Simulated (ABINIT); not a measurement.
# Au (Gold): vibrational entropy S against temperature, fitted and tested on a withheld row

The database entry behind the starting cell differs from later determinations by our own check (0.1 to 0.3 % short, probably kX units), so it need not match the best structure at ambient conditions.

System: Au (Gold), 1 Au in the cell, space group Fm-3m. Cell as run: a = 2.885, b = 2.885, c = 2.885 Å, angles 60.0, 60.0, 60.0°, 1 atoms. From the study “Au (Gold): phonons and their coupling to the electrons”.

Method: DFT PBEsol, scalar-relativistic, plane waves, PseudoDojo norm-conserving pseudopotentials (ABINIT 10.8.3). Settings shared by all rows: cutoff 32 Ha, 12×12×12 k-mesh, nonlocal form Legendre, Gaussian occupations, smearing width 0.01 Ha, 4×4×4 q-mesh, DOS mesh 19×19×19. These meshes don't fix the electron-phonon coupling of Au (Gold): λ on the q mesh runs from 0.16 to 0.19 with the way of summing, weak coupling throughout. The base run prints -1.6 GPa, mostly the error of a finite basis; the relaxation, with a smoothed and higher cutoff, had brought the cell to rest. An error of this size shows a cutoff that is short for these files. These are harmonic frequencies at zero temperature: anharmonic shifts and linewidths and thermal expansion are left out. Spin-orbit coupling is left out, which can matter for the heavy elements here.

Harmonic thermodynamic functions per atom, summed over the density of states scaled to three modes an atom; melting is ignored.

Results; the value marked ? is withheld:

```tsv
temperature (K)	vibrational entropy S (J/mol-atom/K)
0	0.00
50	9.60
100	22.51
200	38.44
300	48.29
400	55.37
500	60.90
600	?
700	69.25
800	72.57
900	75.50
1000	78.13
```

Q: Choose a law, fit it, and give the withheld vibrational entropy S (temperature = 600 K).

**Law.** At high temperature the harmonic entropy is S = 3R [ln(T/θ₀) + 1] + b/T², with kθ₀ the geometric mean of ħω, so S − 3R ln T is a straight line in 1/T² (3R = 24.943 J/(mol K), T in K). Only rows from 300 K up are used. In symbols, S − 3R ln T = c0 + c1 (10⁴/T²), with vibrational entropy S in J/mol-atom/K.

**Fit.** Least squares on 7 rows: the means are 0.0388556 for 10⁴/T² and -94.1205 for S − 3R ln T; the sums about the means are Sxx = 0.00819644 and Sxy = 0.0157443. So c1 = Sxy/Sxx = 1.9209 and c0 = -94.1205 − c1 × 0.0388556 = -94.1952.

```tsv
temperature (K)	10⁴/T²	S − 3R ln T	computed	fit	computed − fit
300	0.11111	-93.9817	48.29	48.290	0.000
400	0.0625	-94.0775	55.37	55.372	-0.002
500	0.04	-94.1135	60.90	60.895	0.005
700	0.020408	-94.1562	69.25	69.250	0.000
800	0.015625	-94.1669	72.57	72.572	-0.002
900	0.012346	-94.1749	75.50	75.503	-0.003
1000	0.01	-94.1729	78.13	78.127	0.003
```

The intercept is 3R (1 − ln θ₀), so θ₀ = exp(1 − c0/3R) = 119 K, or 82.5 cm⁻¹.

**Prediction.** At temperature = 600 K, 10⁴/T² = 0.027778, the fit gives S − 3R ln T = -94.1418, so the law predicts 65.419 J/mol-atom/K. The computed value is 65.42 J/mol-atom/K, within one unit of its last digit of the prediction. The row lies between fitted rows, so this is an interpolation.

Wall times in the study that this comes from, which may hold more runs than are used here (ABINIT, PBEsol, Au, 1 atom, k-mesh 12×12×12, cutoff 32 Ha), on shared hosts:

| run | q-mesh | hardware | wall time |
| --- | --- | --- | --- |
| single point | – | 8 MPI ranks of Arm Neoverse V1 | 7.4 s |
| phonons by linear response | 4×4×4 | 8 MPI ranks of Arm Neoverse V1 | 25 min |
| phonon density of states | 4×4×4 | 1 thread of Arm Neoverse V1 | 0.63 s |

Each time is that of one step. Some steps read the files of earlier runs, which need not all be listed here.

[Host names and launcher messages were left out of these logs when they were recorded.]

[Logs are printed without paths, hosts, clocks, repeated set-up lines and the standing remarks that a program may print on its own settings, such as how far it seeks lower states.]

[Hosts, paths, dates, database ids (printed as entryN), source tags and the programs' standing remarks are cut or masked in the printed files.]
